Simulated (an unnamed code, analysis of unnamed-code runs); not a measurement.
**Reproducing a measured optical absorption band: F centre in BaF2**

How near does this set-up come to the measured optical absorption band? Subject: F centre in BaF2. Set-up: PBE0 with 0.4 exact exchange on PBE structures, 108-site cell, PBE lattice, 420 eV, k: the zone centre alone. The model is a cell of 108 host atoms with 1 F taken out. The excitation energy is a difference of total energies with one electron moved up within one spin channel. The share of exact exchange is raised towards the value that wide-gap hosts need.

What was measured. Vertical absorption energy: 2.03 eV, by optical absorption (quoted in “Electron-hole and exciton processes in CaF2, SrF2, and BaF2 crystals (Review)”, 2024, P.A. Rodnyi, quoting earlier work (2008)). The runs below try to reproduce this.

Method: plane-wave PAW DFT, PBE; relaxation of all atoms of a defect supercell, in the unnamed code.

### Step 1. Starting point

The cell holds 107 atoms: 36 Ba and 71 F. Its edges and angles: a = 13.250 Å, b = 13.250 Å, c = 17.666 Å, α = 60.0°, β = 60.0°, γ = 60.0°. It derives from BaF2 (space group Fm-3m). Nearest the centre at fractional (0.417, 0.417, 0.562): Ba66 at 2.70 Å, Ba90 at 2.70 Å, Ba57 at 2.70 Å, Ba55 at 2.70 Å, F54 at 3.12 Å, F21 at 3.12 Å, F45 at 3.12 Å, F42 at 3.12 Å.

The host's primitive cell comes from a first run (plane-wave PAW DFT, PBE; relaxation of the host's cell and atoms): vectors of 4.417, 4.417 and 4.417 Å. That is 20.31 Å³ an atom, 2.2 % over the diffraction cell's volume. The supercell is built on it.

### Step 2. Relaxation, charge 0

Every later number rests on the structure around the defect, so the atoms are relaxed at the host's lattice first.

The input, relax/input.yaml:

```yaml
relax:
  f_tol: 0.02
  max_steps: 80
  escape_saddle: false
crystal:
  lattice:
    - [0.0, 9.3689868, 9.3689868]
    - [9.3689868, 0.0, 9.3689868]
    - [12.4919824, 12.4919824, 0.0]
  atoms:
    - { symbol: Ba, position: [0.0, 0.0, 0.0] }
    - { symbol: F, position: [0.083333333, 0.083333333, 0.0625] }
[... 3 atom lines left out ...]
    - { symbol: F, position: [0.25, 0.25, 0.4375] }
[... 2 atom lines left out ...]
    - { symbol: F, position: [0.25, 0.25, 0.6875] }
[... 2 atom lines left out ...]
    - { symbol: F, position: [0.25, 0.25, 0.9375] }
[... 5 atom lines left out ...]
    - { symbol: F, position: [0.25, 0.583333333, 0.4375] }
[... 1 atom line left out ...]
    - { symbol: F, position: [0.083333333, 0.416666667, 0.5625] }
    - { symbol: F, position: [0.25, 0.583333333, 0.6875] }
    - { symbol: Ba, position: [0.0, 0.333333333, 0.75] }
    - { symbol: F, position: [0.083333333, 0.416666667, 0.8125] }
[... 6 atom lines left out ...]
    - { symbol: F, position: [0.25, 0.916666667, 0.4375] }
    - { symbol: Ba, position: [0.0, 0.666666667, 0.5] }
    - { symbol: F, position: [0.083333333, 0.75, 0.5625] }
[... 1 atom line left out ...]
    - { symbol: Ba, position: [0.0, 0.666666667, 0.75] }
    - { symbol: F, position: [0.083333333, 0.75, 0.8125] }
[... 6 atom lines left out ...]
    - { symbol: F, position: [0.583333333, 0.25, 0.4375] }
[... 1 atom line left out ...]
    - { symbol: F, position: [0.416666667, 0.083333333, 0.5625] }
    - { symbol: F, position: [0.583333333, 0.25, 0.6875] }
    - { symbol: Ba, position: [0.333333333, 0.0, 0.75] }
    - { symbol: F, position: [0.416666667, 0.083333333, 0.8125] }
[... 3 atom lines left out ...]
    - { symbol: F, position: [0.583333333, 0.583333333, 0.1875] }
[... 1 atom line left out ...]
    - { symbol: F, position: [0.416666667, 0.416666667, 0.3125] }
    - { symbol: F, position: [0.583333333, 0.583333333, 0.4375] }
    - { symbol: Ba, position: [0.333333333, 0.333333333, 0.5] }
    - { symbol: F, position: [0.583333333, 0.583333333, 0.6875] }
    - { symbol: Ba, position: [0.333333333, 0.333333333, 0.75] }
    - { symbol: F, position: [0.416666667, 0.416666667, 0.8125] }
[... 4 atom lines left out ...]
    - { symbol: Ba, position: [0.333333333, 0.666666667, 0.25] }
    - { symbol: F, position: [0.416666667, 0.75, 0.3125] }
[... 1 atom line left out ...]
    - { symbol: Ba, position: [0.333333333, 0.666666667, 0.5] }
    - { symbol: F, position: [0.416666667, 0.75, 0.5625] }
    - { symbol: F, position: [0.583333333, 0.916666667, 0.6875] }
    - { symbol: Ba, position: [0.333333333, 0.666666667, 0.75] }
[... 7 atom lines left out ...]
    - { symbol: F, position: [0.916666667, 0.25, 0.4375] }
    - { symbol: Ba, position: [0.666666667, 0.0, 0.5] }
    - { symbol: F, position: [0.75, 0.083333333, 0.5625] }
[... 1 atom line left out ...]
    - { symbol: Ba, position: [0.666666667, 0.0, 0.75] }
    - { symbol: F, position: [0.75, 0.083333333, 0.8125] }
[... 4 atom lines left out ...]
    - { symbol: Ba, position: [0.666666667, 0.333333333, 0.25] }
    - { symbol: F, position: [0.75, 0.416666667, 0.3125] }
[... 1 atom line left out ...]
    - { symbol: Ba, position: [0.666666667, 0.333333333, 0.5] }
    - { symbol: F, position: [0.75, 0.416666667, 0.5625] }
    - { symbol: F, position: [0.916666667, 0.583333333, 0.6875] }
    - { symbol: Ba, position: [0.666666667, 0.333333333, 0.75] }
[... 5 atom lines left out ...]
    - { symbol: Ba, position: [0.666666667, 0.666666667, 0.25] }
    - { symbol: F, position: [0.75, 0.75, 0.3125] }
[... 1 atom line left out ...]
    - { symbol: Ba, position: [0.666666667, 0.666666667, 0.5] }
[... 4 atom lines left out ...]
    - { symbol: F, position: [0.916666667, 0.916666667, 0.9375] }
basis:
  ecutwfc: 420
  xc_grid: 2
hamiltonian:
  xc: pbe
kpoints:
  mp_grid: { grid: [1, 1, 1] }
magnetization:
  spin_polarized: true
  initial_magnetization: 1
  spin_locking: { lock_magnetization: hard }
scf:
  occupations: { method: fermi_dirac, width: 0.01 }
  max_iter: 120
output:
  forces: true
checkpoint:
  write: "../relax.run"
  compress: false
  write_wavefunctions: true
  write_every: 100000
```

Run with:

```bash
$ dft run input.yaml --threads 32 --pin off --max-ram 84787MiB --backend cuda --events-out ev --progress --plain --runs-dir out --max-vram 78GiB
```

Numbers of over 12 decimals in the logs are rounded to 6 here.

Log:

```text
Engine: dft, aarch64-unknown-linux-gnu
[...]
Pseudopotential: Ba, paw, valence charge 10, recommended cutoff 420 eV (normal), Ba.paw
Pseudopotential: F, paw, valence charge 7, recommended cutoff 420 eV (normal), F.paw
Functional definition: PBE
[...]
Crystal: 107 atoms, lattice volume = 2193.040 Å³
Basis set: ecut = 420 eV, 42897 PW (Γ), exchange–correlation on 180×180×240 points (8 copies of the dense FFT grid, shifted against one another)
Bands: 536, of which v1, the nominal top of the filled ones, is band 429 counted from 1 (428 counted from 0)
[...]
Space group: Cm (ITA 8), of the structure as read, at distance tolerance 1.3e-4 Å
[...]
k-points: 1
[...]
Functional: x = pbe(κ = 0.804, μ = 0.219515), c = pbe(β = 0.066725)
SCF iter   1: F=—  HF=-271901.361817 eV  |Δ(HF+E_count)|=         —  Δρ=7.24e-2 (↑7.24e-2 ↓7.17e-2)  dr2=4.15e2  dr2_m=5.18e-2  M=1.000 μB ∫|m|=1.103 μB  Hψ=6106
[...]
SCF 4 converged in 6 iterations: F = -271794.782901 eV  dr2 = 4.59e-8
relax step   4: F+E_penalty+E_count = -271794.78290104 eV  Δ(F+E_penalty+E_count) = -7.580e-4 eV  max|allowed force component| = 3.331e-3 eV/Å  Δτ_max = 0.0052 Å  (6 SCF iters, accepted)
[...]
SCF converged after 6 iterations
[...]
Magnetization: 1.0000 μB (429.0000 up, 428.0000 down)
Absolute magnetization: 1.0129 μB (∫|ρ↑−ρ↓|, with the PAW one-centre terms)
[...]
Free energy (F): -271794.782901 eV
[...]
Fermi energy:    8.859092 (↑ 9.104167, ↓ 6.072300) eV
--- Per-component energies (eV) ---
[...]
--- Forces (eV/Å), atoms counted from 1 ---
[...]
--- Band table (eV) ---
[...]
--- Relaxed structure (4 steps of the walk, 3 accepted, 0 SCFs on fresh bases) ---
[...]
```

Wall time 7 s (1 × NVIDIA GB200 with 32 threads of Arm Neoverse V2, shared host); peak memory 2.4 GiB; 23 s of CPU time.

The steps of the relaxation:

```csv
step,energy less that of the first step (eV),largest force component (eV/Å)
1,0.0000,0.1483
2,0.2437,0.4787
3,-0.0249,0.0251
4,-0.0257,0.0033
```

Relaxation step 2 was tried and not accepted.

The atoms that moved most (Å):

```csv
atom,dx,dy,dz,length
Ba57,0.029,0.029,-0.029,0.050
Ba66,0.025,-0.025,0.026,0.044
Ba90,-0.025,0.025,0.026,0.044
Ba55,-0.025,-0.025,-0.026,0.044
F12,0.016,0.016,-0.018,0.029
F77,-0.014,0.011,0.015,0.023
F30,0.011,-0.014,0.015,0.023
F6,-0.015,-0.015,-0.011,0.023
```

The atoms nearest to the centre after the run:

```csv
atom,distance (Å)
Ba55,2.748
Ba66,2.748
Ba90,2.748
Ba57,2.755
F42,3.108
F18,3.108
F45,3.109
F21,3.109
F9,3.109
F54,3.109
```

Read from the output:

```yaml
free_energy: -271794.7829 eV
total_moment: 1 μB
integral_of_the_absolute_spin_density: 1.013 μB
spin_contamination: 3.81e-4
```

### Step 3. Ground state

Both spins' levels are needed to pick the two between which the electron moves, so the ground state is solved with empty bands.

This step: plane-wave PAW DFT, PBE0 form with 0.4 exact exchange; single point of a defect supercell on the structure relaxed with PBE.

The input, ground/input.yaml:

```yaml
crystal:
  lattice:
    - [0.0, 9.3689868, 9.3689868]
    - [9.3689868, 0.0, 9.3689868]
    - [12.4919824, 12.4919824, 0.0]
  atoms:
    - { symbol: Ba, position: [3.4e-07, 3.4e-07, -7.113e-06] }
    - { symbol: F, position: [0.082962387, 0.082962387, 0.06289572] }
[... 6 atom lines left out ...]
    - { symbol: F, position: [0.250726191, 0.250726191, 0.687036317] }
[... 8 atom lines left out ...]
    - { symbol: F, position: [0.250761565, 0.582527658, 0.438097034] }
[... 2 atom lines left out ...]
    - { symbol: F, position: [0.250736952, 0.582480619, 0.68700773] }
[... 10 atom lines left out ...]
    - { symbol: F, position: [0.083321306, 0.75083467, 0.562181286] }
[... 9 atom lines left out ...]
    - { symbol: F, position: [0.582527658, 0.250761565, 0.438097034] }
[... 2 atom lines left out ...]
    - { symbol: F, position: [0.582480619, 0.250736952, 0.68700773] }
[... 8 atom lines left out ...]
    - { symbol: F, position: [0.582606119, 0.582606119, 0.438032385] }
    - { symbol: Ba, position: [0.331965336, 0.331965336, 0.4990119] }
[... 1 atom line left out ...]
    - { symbol: Ba, position: [0.331757327, 0.331757327, 0.753469486] }
[... 8 atom lines left out ...]
    - { symbol: Ba, position: [0.332019753, 0.670722184, 0.498945059] }
[... 12 atom lines left out ...]
    - { symbol: F, position: [0.75083467, 0.083321306, 0.562181286] }
[... 10 atom lines left out ...]
    - { symbol: Ba, position: [0.670722184, 0.332019753, 0.498945059] }
[... 16 atom lines left out ...]
    - { symbol: F, position: [0.916735205, 0.916735205, 0.937354783] }
basis:
  ecutwfc: 420
  xc_grid: 2
hamiltonian:
  xc: { preset: pbe0, exx: 0.4 }
kpoints:
  mp_grid: { grid: [1, 1, 1] }
magnetization:
  spin_polarized: true
  initial_magnetization: 1
  spin_locking: { lock_magnetization: hard }
scf:
  occupations: { method: fermi_dirac, width: 0.01 }
  max_iter: 120
  n_extra_bands: 30
  lower_state_search: "off"
output:
  forces: true
  eigenvalues: true
checkpoint:
  read: "../relax.run"
  write: "../ground.run"
  compress: false
  write_wavefunctions: true
  write_every: 100000
```

Log:

```text
Warning: the band count 459 (scf.n_extra_bands) hosts the net moment |M| = 1.0000 μB (N_el = 857) but caps the reachable moment at 2·n_bands − N_el = 61.0000 μB, below the 536 bands that the automatic [...]
Warning: checkpoint.read: hamiltonian.xc differs: saved pbe, current {"exchange":"pbe","correlation":"pbe","exx":{"coeff":0.4,"omega":null}}; the SCF iterates under this deck's functional from the sav [...]
[...]
Crystal: 107 atoms, lattice volume = 2193.040 Å³
Basis set: ecut = 420 eV, 42897 PW (Γ), exchange–correlation on 180×180×240 points (8 copies of the dense FFT grid, shifted against one another)
Bands: 459, of which v1, the nominal top of the filled ones, is band 429 counted from 1 (428 counted from 0)
[...]
SCF 4 converged in 5 iterations: F = -272012.672298 eV  dr2 = 8.70e-10
[...]
hybrid outer 3: dexx = +7.915e-8 eV, tail = 2.97e-9 eV, Δε = 8.79e-5 eV (about 4.24e-6 eV left of the loop's levels), ΔF = 6.37e-5 eV/Å (tail 2.37e-5)
[...]
hybrid SCF converged: 3 outer / 21 inner (+4 warm-up), last move |dexx| = 7.92e-8 eV, tail = 2.97e-9 eV
Magnetization: 1.0000 μB (429.0000 up, 428.0000 down)
Absolute magnetization: 1.0215 μB (∫|ρ↑−ρ↓|, with the PAW one-centre terms)
[...]
Free energy (F): -272012.672298 eV
[...]
Fermi energy:    8.866411 (↑ 9.112245, ↓ 5.070085) eV
[...]
--- Forces (eV/Å), atoms counted from 1 ---
[...]
--- Band table (eV) ---
[...]
```

It took 28 s on 1 × NVIDIA GB200 with 32 threads; peak memory 3.1 GiB.

This step gave:

* free energy: -272012.6723 eV
* total moment: 1 μB
* integral of the absolute spin density: 1.021 μB
* spin contamination: 2.69e-4

### Step 4. Ground state at the level of the structure

The ground state is solved at the level of the structure too, which shows how far its levels are spread.

This step: plane-wave PAW DFT, PBE; single point of a defect supercell.

ground_geo/input.yaml, as its differences from ground/input.yaml of step 3:

```diff
@@ -37,3 +37,3 @@
 hamiltonian:
-  xc: { preset: pbe0, exx: 0.4 }
+  xc: pbe
 kpoints:
@@ -52,5 +52,6 @@
   eigenvalues: true
+  eigenstates: { localisation: true }
 checkpoint:
   read: "../relax.run"
-  write: "../ground.run"
+  write: "../ground_geo.run"
   compress: false
```

Log:

```text
[...]
Crystal: 107 atoms, lattice volume = 2193.040 Å³
Basis set: ecut = 420 eV, 42897 PW (Γ), exchange–correlation on 180×180×240 points (8 copies of the dense FFT grid, shifted against one another)
Bands: 459, of which v1, the nominal top of the filled ones, is band 429 counted from 1 (428 counted from 0)
[...]
k-points: 1
[...]
SCF iter   2: F=-271794.782901 eV  HF=-271794.782901 eV  |Δ(HF+E_count)|=   1.17e-8  Δρ=5.48e-7 (↑5.48e-7 ↓5.26e-7)  dr2=3.04e-8  dr2_m=1.60e-10  M=1.000 μB ∫|m|=1.011 μB  Hψ=1739
SCF 1 converged in 2 iterations: F = -271794.782901 eV  dr2 = 3.04e-8
[...]
SCF converged after 2 iterations
[...]
Magnetization: 1.0000 μB (429.0000 up, 428.0000 down)
Absolute magnetization: 1.0129 μB (∫|ρ↑−ρ↓|, with the PAW one-centre terms)
[...]
Free energy (F): -271794.782901 eV
[...]
Fermi energy:    8.859103 (↑ 9.104167, ↓ 6.072311) eV
[...]
--- Forces (eV/Å), atoms counted from 1 ---
[...]
--- Band table (eV) ---
[...]
```

Wall time 3.1 s (1 × NVIDIA GB200 with 32 threads); peak memory 2 GiB.

This step gave:

```
free energy                           : -271794.7829 eV
total moment                          : 1 μB
integral of the absolute spin density : 1.013 μB
spin contamination                    : 3.81e-4
```

States next to the filling edge at the first k-point, on the run's own zero (eigenstates.tsv). The participation number counts the atoms that a state is spread over, of 107; bands count from 0.

```csv
spin,band,energy (eV),occupation,participation,largest share on,share
down,422,2.850,1.00,54.6,F5,0.04
down,423,2.853,1.00,53.8,F106,0.05
down,424,2.856,1.00,53.0,F62,0.04
down,425,2.857,1.00,50.6,F100,0.05
down,426,2.859,1.00,50.0,F103,0.04
down,427,2.860,1.00,53.9,F35,0.03
down,428,9.269,0.00,24.9,Ba55,0.08
down,429,9.939,0.00,50.4,Ba55,0.06
down,430,10.238,0.00,31.6,Ba66,0.07
down,431,10.246,0.00,33.1,Ba57,0.08
down,432,10.272,0.00,29.6,Ba57,0.08
up,423,2.853,1.00,53.1,F106,0.05
up,424,2.855,1.00,52.7,F62,0.04
up,425,2.856,1.00,51.5,F100,0.05
up,426,2.858,1.00,49.3,F51,0.04
up,427,2.859,1.00,53.8,F35,0.04
up,428,8.449,1.00,10.1,Ba55,0.14
up,429,9.759,0.00,97.3,Ba55,0.01
up,430,10.139,0.00,22.3,Ba66,0.09
up,431,10.151,0.00,22.9,Ba55,0.10
up,432,10.163,0.00,22.1,Ba57,0.10
up,433,10.372,0.00,80.1,Ba7,0.03
```

Under PBE at the zone centre alone, the highest filled state is spin up, spread over 10 of 107 atoms, and the lowest empty one, 0.82 eV above it, is spin down, spread over 25 of 107 atoms.

The atoms' spheres hold 0.15 of the 1 μB, none over 0.03 μB.

### Step 5. Excited state at the ground state's structure

One electron is moved to the upper level and held there by its overlap; at the ground state's structure the energy difference is the vertical absorption.

This step: plane-wave PAW DFT, PBE0 form with 0.4 exact exchange; single point of a defect supercell on the structure relaxed with PBE.

excited/input.yaml, as its differences from ground_geo/input.yaml of step 4:

```diff
@@ -37,3 +37,3 @@
 hamiltonian:
-  xc: pbe
+  xc: { preset: pbe0, exx: 0.4 }
 kpoints:
@@ -45,4 +45,9 @@
 scf:
-  occupations: { method: fermi_dirac, width: 0.01 }
-  max_iter: 120
+  occupations:
+    method: fermi_dirac
+    width: 0.01
+    excite:
+      from: { channel: up, k: 0, band: v1, track: overlap }
+      to: { channel: up, k: 0, band: [c14, c16], track: overlap }
+  max_iter: 150
   n_extra_bands: 30
@@ -51,7 +56,5 @@
   forces: true
-  eigenvalues: true
-  eigenstates: { localisation: true }
 checkpoint:
-  read: "../relax.run"
-  write: "../ground_geo.run"
+  read: "../ground.run"
+  write: "../excited.run"
   compress: false
```

Log:

```text
[...]
Warning: checkpoint.read: where the exact-exchange loop starts from the saved orbitals it accepts no state on its first cycle, because this run fills its levels by another recipe than the state's run  [...]
[...]
Crystal: 107 atoms, lattice volume = 2193.040 Å³
Basis set: ecut = 420 eV, 42897 PW (Γ), exchange–correlation on 180×180×240 points (8 copies of the dense FFT grid, shifted against one another)
Bands: 459, of which v1, the nominal top of the filled ones, is band 429 counted from 1 (428 counted from 0)
[...]
Magnetization: 1.0000 μB (429.0000 up, 428.0000 down)
Absolute magnetization: 1.0320 μB (∫|ρ↑−ρ↓|, with the PAW one-centre terms)
[...]
Free energy (F): -272009.126557 eV
[...]
Fermi energy:    4.411537 (↑ 5.298653, ↓ 4.410593) eV  (of the remaining states, beside the excitation)
[...]
--- Forces (eV/Å), atoms counted from 1 ---
[...]
--- Band table (eV) ---
[...]
```

Wall time 95 s (1 × NVIDIA GB200 with 32 threads); peak memory 3.3 GiB.

Numbers from this step:

```
free energy                           : -272009.1266 eV
total moment                          : 1 μB
integral of the absolute spin density : 1.032 μB
spin contamination                    : 1.57e-4
```

### Step 6. Outcome

This set-up is not sound: the threefold level that was filled lies far up among the conduction bands, so this is not the centre's own transition. For the record: Vertical absorption energy: computed 3.55 eV, measured 2.03 eV; 1.52 eV above the measurement.

[Logs are printed without paths, hosts, clocks, repeated set-up lines and the standing remarks that a program may print on its own settings, such as how far it seeks lower states.]

[Hosts, paths, dates, database ids (printed as entryN), source tags and the programs' standing remarks are cut or masked in the printed files.]

[For some hosts the program warned that the k-mesh of the response run may be too coarse for force constants and the static dielectric constant; such warnings are not shown here.]
